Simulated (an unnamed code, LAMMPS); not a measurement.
# Glassy 75Sc2O3-25SiO2 (mol %) (72 atoms): a short ab initio trajectory

Wanted: a short trajectory of glassy 75Sc2O3-25SiO2 (mol %) (72 atoms) with its pair distributions.

Calculated with the unnamed code; Kohn-Sham DFT, r2SCAN, PAW (set soft_2), plane waves.

Most raw output is cut from this account.

### 1. Starting point

The cell holds 72 atoms: 24 Sc, 4 Si and 44 O. Cell: a = 9.748 Å, b = 9.748 Å, c = 9.748 Å, α = 90.0°, β = 90.0°, γ = 90.0°. 72 atoms (24 Sc, 4 Si, 44 O) placed at random at 3.36 g/cm³, melted at 4000 K for 10 ps at fixed volume with the Morse and Coulomb pair potential with partial charges (Pedone, Malavasi, Menziani, Cormack and Segre, J. Phys. Chem. B 110, 11780 (2006)). Quenched from 4000 K to 300 K at 20 K/ps and fixed volume, held 10 ps at zero pressure.

Before any run, some limits are plain. The quench rate of 20 K/ps is many orders above laboratory rates, so the cell is likely richer in defects and strain than a real sample. The network of bonds at the start is that of the classical potential that made the cell. Only the Γ point is sampled, in a cell whose shortest periodic width is 10 Å.

### 2. How the cell was made

A classical potential makes the cell.

This step: classical MD, Morse and Coulomb pair potential with partial charges (Pedone, Malavasi, Menziani, Cormack and Segre, J. Phys. Chem. B 110, 11780 (2006)) (LAMMPS 22 Jul 2025 - Update 4).

in.lmp reads:

```
# melt-quench of Sc24Si4O44
units metal
atom_style charge
boundary p p p
region box block 0 9.7842 0 9.7842 0 9.7842
create_box 3 box
mass 1 44.9559   # Sc
mass 2 28.0850   # Si
mass 3 15.9990   # O
create_atoms 1 random 24 69901 NULL overlap 1.5 maxtry 2000
create_atoms 2 random 4 69908 NULL overlap 1.5 maxtry 2000
create_atoms 3 random 44 69915 NULL overlap 1.5 maxtry 2000
pair_style hybrid/overlay pedone 5.5 coul/long 8.0
pair_coeff * * coul/long
pair_coeff 1 3 pedone 0.000333 3.144445 3.200000 2.6   # Sc-O
pair_coeff 2 3 pedone 0.340554 2.006700 2.100000 1   # Si-O
pair_coeff 3 3 pedone 0.042395 1.379316 3.618701 22   # O-O
set type 1 charge 1.8
set type 2 charge 2.4
set type 3 charge -1.2
kspace_style pppm 1.0e-4
neigh_modify delay 0 every 1 check yes
thermo_style custom step time temp pe press density
thermo_modify norm yes
timestep 0.002
thermo 100
min_style cg
minimize 1e-4 1e-4 200 2000
reset_timestep 0
velocity all create 4000 69902 mom yes dist gaussian
fix lim all nve/limit 0.05
fix lan all langevin 4000 4000 0.2 69903 zero yes
thermo 500
run 1000 post no
# [... 7 lines left out ...]
fix md all nvt temp 4000 300 0.2
run 92500 post no
unfix md
thermo 1666
fix md all npt temp 300 300 0.2 iso 0 0 2
run 5000 post no
unfix md
write_dump all custom glass.dump id type xs ys zs modify sort id
```

The run is started by

```bash
> lmp -in in.lmp -log none -nocite
```

### 3. Single point at the start

The forces at the start show how far the geometry lies from a minimum of this functional.

input.yaml reads:

```yaml
crystal:
  lattice:
    - [9.74808, 0.0, 0.0]
    - [0.0, 9.74808, 0.0]
    - [0.0, 0.0, 9.74808]
  atoms:
    - { symbol: Sc, position: [0.66878, 0.38071, 0.20351] }
    - { symbol: Sc, position: [0.45256, 0.98312, 0.96229] }
    - { symbol: Sc, position: [0.65712, 0.25767, 0.90897] }
    - { symbol: Sc, position: [0.49325, 0.24755, 0.45711] }
    - { symbol: Sc, position: [0.0397, 0.31456, 0.18139] }
    - { symbol: Sc, position: [0.3072, 0.39302, 0.89873] }
    - { symbol: Sc, position: [0.18589, 0.77987, 0.4447] }
    - { symbol: Sc, position: [0.79714, 0.31703, 0.57862] }
[... 60 atom lines left out ...]
    - { symbol: O, position: [0.80483, 0.6639, 0.40856] }
    - { symbol: O, position: [0.33012, 0.51994, 0.06205] }
    - { symbol: O, position: [0.41273, 0.54871, 0.79648] }
    - { symbol: O, position: [0.66592, 0.98704, 0.90807] }
kpoints:
  mp_grid: { grid: [1, 1, 1] }
hamiltonian:
  xc: r2scan
scf:
  occupations: { method: fixed }
output:
  forces: true
```

The run is started by

```bash
> dft run input.yaml --threads 4 --pin off --max-ram 8192MiB --backend cpu --events-out ev --progress --plain --runs-dir out
```

The job ended after 21 s (4 threads of Arm Neoverse V2, shared host; peak memory 2.5 GiB).

Read from the output:

* free energy: -79085.1949 eV
* free energy per atom: -1098.4055 eV/atom
* SCF cycles: 10
* r.m.s. force component: 0.8132 eV/Å
* longest force: 3.554 eV/Å
* Fermi energy: 6.665 eV

The r.m.s. force component of 0.81 eV/Å sets the starting point.

Neighbours are counted within 2.76 Å (O-Sc), 2.08 Å (O-Si).

Length of the force by element and coordination:

| element | coordination | atoms | mean length of the force (eV/Å) | spread | least | most |
| --- | --- | --- | --- | --- | --- | --- |
| O | all | 44 | 1.08 | 0.666 | 0.281 | 3.10 |
| O | 2 | 2 | 0.582 | 0.122 | 0.46 | 0.703 |
| O | 3 | 27 | 1.25 | 0.771 | 0.281 | 3.10 |
| O | 4 | 15 | 0.822 | 0.273 | 0.502 | 1.59 |
| Sc | all | 24 | 1.14 | 0.557 | 0.247 | 2.69 |
| Sc | 4 | 1 | 0.733 | 0 | 0.733 | 0.733 |
| Sc | 5 | 13 | 1.31 | 0.598 | 0.561 | 2.69 |
| Sc | 6 | 10 | 0.955 | 0.435 | 0.247 | 1.75 |
| Si | all | 4 | 2.84 | 0.625 | 1.86 | 3.55 |

### 4. Dynamics started at 300 K

Without a thermostat the total energy must stay constant, which tests forces and time step. The time step is 1.0 fs.

Changes to input.yaml since step 3:

```diff
@@ -15 +15,8 @@
   forces: true
+md:
+  timestep: 1.0
+  n_steps: 160
+  ensemble: nve
+  temperature: 300
+  initial_velocities: maxwell_boltzmann
+  seed: 2845
```

Wall time 29 min (4 threads); peak memory 2.6 GiB.

The program notes that it switched symmetry off.

The trajectory, sampled:

| time (fs) | T (K) | potential (meV/atom) | conserved (meV/atom) |
| --- | --- | --- | --- |
| 0.0 | 300 | 0.0 | 0.00 |
| 11.0 | 363 | -8.1 | -0.03 |
| 21.0 | 353 | -6.7 | -0.01 |
| 32.0 | 381 | -10.3 | -0.04 |
| 43.0 | 355 | -7.0 | -0.02 |
| 53.0 | 377 | -9.8 | -0.02 |
| 64.0 | 396 | -12.3 | -0.03 |
| 75.0 | 419 | -15.2 | -0.03 |
| 85.0 | 364 | -8.2 | -0.02 |
| 96.0 | 344 | -5.6 | -0.01 |
| 107.0 | 376 | -9.7 | -0.03 |
| 117.0 | 363 | -8.0 | -0.03 |
| 128.0 | 367 | -8.5 | -0.02 |
| 139.0 | 379 | -10.1 | -0.03 |
| 149.0 | 351 | -6.6 | -0.02 |
| 160.0 | 341 | -5.3 | -0.02 |

Mean square displacement from the first frame to the last: Sc 0.071 Å², Si 0.021 Å², O 0.062 Å².

The mean square displacement by time lag:

| time lag (fs) | O (Å²) | Sc (Å²) | Si (Å²) |
| --- | --- | --- | --- |
| 1.0 | 5.2e-5 | 2.2e-5 | 4.4e-5 |
| 4.0 | 8.2e-4 | 3.6e-4 | 7.0e-4 |
| 7.0 | 0.00245 | 0.00109 | 0.00205 |
| 10.0 | 0.00482 | 0.00219 | 0.00393 |
| 14.0 | 0.00882 | 0.00421 | 0.00686 |
| 17.0 | 0.0122 | 0.00609 | 0.00910 |
| 20.0 | 0.0157 | 0.00822 | 0.0112 |
| 24.0 | 0.0204 | 0.0114 | 0.0137 |
| 27.0 | 0.0236 | 0.0140 | 0.0154 |
| 30.0 | 0.0267 | 0.0167 | 0.0170 |
| 33.0 | 0.0296 | 0.0194 | 0.0187 |
| 37.0 | 0.0330 | 0.0232 | 0.0209 |
| 40.0 | 0.0353 | 0.0261 | 0.0228 |
| 43.0 | 0.0375 | 0.0289 | 0.0247 |
| 47.0 | 0.0401 | 0.0327 | 0.0273 |
| 50.0 | 0.0418 | 0.0354 | 0.0290 |
| 53.0 | 0.0434 | 0.0382 | 0.0305 |
| 56.0 | 0.0448 | 0.0408 | 0.0317 |
| 60.0 | 0.0464 | 0.0443 | 0.0328 |
| 63.0 | 0.0474 | 0.0469 | 0.0333 |
| 66.0 | 0.0483 | 0.0493 | 0.0337 |
| 70.0 | 0.0494 | 0.0525 | 0.0343 |
| 73.0 | 0.0502 | 0.0549 | 0.0347 |
| 76.0 | 0.0510 | 0.0571 | 0.0353 |
| 80.0 | 0.0521 | 0.0600 | 0.0362 |

Over the second half of 160 fs the temperature averages 363 K with swings of 17 K r.m.s. The conserved energy stays within 0.058 meV/atom, peak to peak. From first frame to last Sc has the largest mean square displacement, 0.071 Å² at the end; the farthest move is 0.57 Å. The mean temperature of 363 K lies well off the 300 K of the input: without a thermostat, the energy that the start releases heats the cell. The count of bonds goes from 149 in the first frame to 151 in the last, by one set of cutoffs: 1 pairs passed out of them and 3 came within. The run spans 0.16 ps, too short for its means to be equilibrium values.

### 5. Local order late in the run

The g(r) is a mean over the second half; what follows it is taken at the last frame.

Bonds before and after, by the cutoffs listed below:

| pair | bonds before | bonds after | mean before (Å) | mean after (Å) | spread before (Å) | spread after (Å) |
| --- | --- | --- | --- | --- | --- | --- |
| O-Sc | 133 | 135 | 2.162 | 2.166 | 0.185 | 0.191 |
| O-Si | 16 | 16 | 1.615 | 1.640 | 0.038 | 0.034 |

Density 3.40 g/cm³, 12.87 Å³ an atom.

Mean of 15 frames. Pair distribution functions g(r), in bins of 0.2 Å:

| r (Å) | total | O-O | O-Sc | O-Si | Sc-Sc | Sc-Si | Si-Si |
| --- | --- | --- | --- | --- | --- | --- | --- |
| 1.50 | 0.15 | 0.00 | 0.00 | 2.14 | 0.00 | 0.00 | 0.00 |
| 1.70 | 0.70 | 0.00 | 0.00 | 10.33 | 0.00 | 0.00 | 0.00 |
| 1.90 | 0.86 | 0.00 | 2.11 | 0.00 | 0.00 | 0.00 | 0.00 |
| 2.10 | 2.23 | 0.00 | 5.48 | 0.00 | 0.00 | 0.00 | 0.00 |
| 2.30 | 0.79 | 0.00 | 1.94 | 0.00 | 0.00 | 0.00 | 0.00 |
| 2.50 | 0.39 | 0.52 | 0.49 | 0.00 | 0.00 | 0.00 | 0.00 |
| 2.70 | 0.98 | 2.40 | 0.17 | 0.00 | 0.00 | 0.38 | 0.00 |
| 2.90 | 0.89 | 2.07 | 0.11 | 0.00 | 0.46 | 0.42 | 2.08 |
| 3.10 | 1.12 | 1.96 | 0.20 | 0.35 | 2.13 | 1.17 | 2.94 |
| 3.30 | 1.17 | 1.70 | 0.36 | 0.94 | 1.82 | 3.40 | 0.00 |
| 3.50 | 0.98 | 0.91 | 0.56 | 1.40 | 2.17 | 1.96 | 0.00 |
| 3.70 | 1.10 | 0.56 | 1.08 | 1.56 | 2.55 | 1.68 | 1.52 |
| 3.90 | 1.04 | 0.55 | 1.24 | 1.89 | 1.58 | 0.55 | 1.61 |
| 4.10 | 0.97 | 0.76 | 1.19 | 1.52 | 0.68 | 0.41 | 0.54 |
| 4.30 | 1.02 | 0.80 | 1.35 | 0.92 | 0.49 | 0.97 | 4.64 |
| 4.50 | 1.03 | 0.67 | 1.44 | 1.34 | 0.61 | 0.80 | 0.92 |
| 4.70 | 1.02 | 0.81 | 1.38 | 0.84 | 0.48 | 1.02 | 1.09 |

Bonds by pair of elements; cutoffs follow the first minimum of g(r), held within bounds set by covalent radii, and pairs that aren't listed don't count as bonded:

| pair A-B | cutoff (Å) | bonds | mean length (Å) | spread (Å) | shortest (Å) | B about A | A about B |
| --- | --- | --- | --- | --- | --- | --- | --- |
| O-Sc | 2.93 | 135 | 2.17 | 0.191 | 1.85 | 3.07 | 5.62 |
| O-Si | 2.12 | 16 | 1.64 | 0.034 | 1.60 | 0.364 | 4 |

How many atoms have how many bonded neighbours:

| element | mean | 2 | 3 | 4 | 5 | 6 | 7 |
| --- | --- | --- | --- | --- | --- | --- | --- |
| O | 3.43 | 1 | 23 | 20 | 0 | 0 | 0 |
| Sc | 5.62 | 0 | 0 | 0 | 10 | 13 | 1 |
| Si | 4 | 0 | 0 | 4 | 0 | 0 | 0 |

Bond angles (no mean is given where the spread exceeds 20°):

| angle | count | mean (°) | spread (°) |
| --- | --- | --- | --- |
| O-Sc-O | 316 | - | - |
| Sc-O-Sc | 159 | 110 | 18.2 |
| Sc-O-Si | 30 | 121 | 17.2 |
| O-Si-O | 24 | 109 | 5 |
| Si-O-Si | 1 | 131 | 0 |

Bond length by coordination (bonds to H left out):

| element | coordination | atoms | mean bond length (Å) |
| --- | --- | --- | --- |
| O | 2 | 1 | 1.63 |
| O | 3 | 23 | 2.03 |
| O | 4 | 20 | 2.19 |
| Sc | 5 | 10 | 2.12 |
| Sc | 6 | 13 | 2.18 |
| Sc | 7 | 1 | 2.29 |

First main peaks of g(r), for some of the pairs, lie near 2.7 Å (O-O), 2.1 Å (O-Sc), 1.6 Å (O-Si) and 3.4 Å (Sc-Si). With the cutoffs above, 52 % of O atoms have 3, 54 % of Sc atoms have 6 and all Si atoms have 4 bonded neighbours.

### 6. Single point at the last frame

The last frame is solved again with fuller output, to read the electronic structure of a thermally displaced geometry.

input.yaml reads:

```yaml
crystal:
  lattice:
    - [9.74808, 0.0, 0.0]
    - [0.0, 9.74808, 0.0]
    - [0.0, 0.0, 9.74808]
  atoms:
    - { symbol: Sc, position: [0.68915, 0.38963, 0.19744] }
    - { symbol: Sc, position: [0.46191, 0.97418, 0.93679] }
    - { symbol: Sc, position: [0.65557, 0.26015, 0.91423] }
    - { symbol: Sc, position: [0.47919, 0.26299, 0.48895] }
    - { symbol: Sc, position: [0.05401, 0.28973, 0.18777] }
    - { symbol: Sc, position: [0.29057, 0.40823, 0.91193] }
    - { symbol: Sc, position: [0.19093, 0.76128, 0.43497] }
    - { symbol: Sc, position: [0.80626, 0.33437, 0.54801] }
[... 60 atom lines left out ...]
    - { symbol: O, position: [0.81017, 0.65015, 0.41181] }
    - { symbol: O, position: [0.36549, 0.53829, 0.06642] }
    - { symbol: O, position: [0.41212, 0.52415, 0.80567] }
    - { symbol: O, position: [0.66701, 0.98955, 0.9106] }
kpoints:
  mp_grid: { grid: [1, 1, 1] }
hamiltonian:
  xc: r2scan
scf:
  occupations: { method: fixed }
output:
  forces: true
  stress: true
  populations: true
  dos:
    method: { smearing: { sigma: 0.08 } }
    de: 0.1
    projected: { site_lists: { O: [O], Sc: [Sc], Si: [Si] } }
  eigenvalues: true
  write_density: true
  write_potential: true
  volumetric_format: npy
  elf: true
```

Elapsed: 29 s, on 4 threads; peak memory 2.6 GiB; 1.9 min of CPU time.

Numbers from this run:

```
free energy                                      : -79085.5749 eV
free energy per atom                             : -1098.4108 eV/atom
SCF cycles                                       : 10
pressure                                         : -3.675 GPa
r.m.s. force component                           : 0.7288 eV/Å
longest force                                    : 3.476 eV/Å
Fermi energy                                     : 6.481 eV
gap (highest filled to lowest empty level) : 4.057 eV
spilling of the projection                       : 0.004748
```

Neighbours are counted within 2.93 Å (O-Sc), 2.12 Å (O-Si), the cutoffs taken from the dynamics.

Length of the force by element and coordination:

| element | coordination | atoms | mean length of the force (eV/Å) | spread | least | most |
| --- | --- | --- | --- | --- | --- | --- |
| O | all | 44 | 1.02 | 0.412 | 0.344 | 2.12 |
| O | 2 | 1 | 0.344 | 0 | 0.344 | 0.344 |
| O | 3 | 23 | 1.12 | 0.407 | 0.513 | 2.12 |
| O | 4 | 20 | 0.930 | 0.374 | 0.411 | 1.82 |
| Sc | all | 24 | 1.11 | 0.508 | 0.303 | 2.37 |
| Sc | 5 | 10 | 1.36 | 0.585 | 0.306 | 2.37 |
| Sc | 6 | 13 | 0.991 | 0.320 | 0.425 | 1.59 |
| Sc | 7 | 1 | 0.303 | 0 | 0.303 | 0.303 |
| Si | all | 4 | 2.41 | 0.818 | 1.18 | 3.48 |

Löwdin charges by element and coordination (they lack the spilled electrons, 0.036 e an atom on average):

| element | coordination | atoms | mean charge (e) | spread | least | most |
| --- | --- | --- | --- | --- | --- | --- |
| O | all | 44 | -0.789 | 0.0393 | -0.862 | -0.707 |
| O | 2 | 1 | -0.817 | 0 | -0.817 | -0.817 |
| O | 3 | 23 | -0.785 | 0.0487 | -0.862 | -0.707 |
| O | 4 | 20 | -0.793 | 0.0247 | -0.844 | -0.749 |
| Sc | all | 24 | 1.27 | 0.0483 | 1.17 | 1.38 |
| Sc | 5 | 10 | 1.25 | 0.0472 | 1.17 | 1.30 |
| Sc | 6 | 13 | 1.29 | 0.0403 | 1.22 | 1.38 |
| Sc | 7 | 1 | 1.33 | 0 | 1.33 | 1.33 |
| Si | all | 4 | 1.69 | 0.0169 | 1.67 | 1.72 |

(Part 1 of 2 ends here.)

[Logs are printed without paths, hosts, clocks, repeated set-up lines and the standing remarks that a program may print on its own settings, such as how far it seeks lower states.]

[Hosts, paths, dates, database ids (printed as entryN), source tags and the programs' standing remarks are cut or masked in the printed files.]
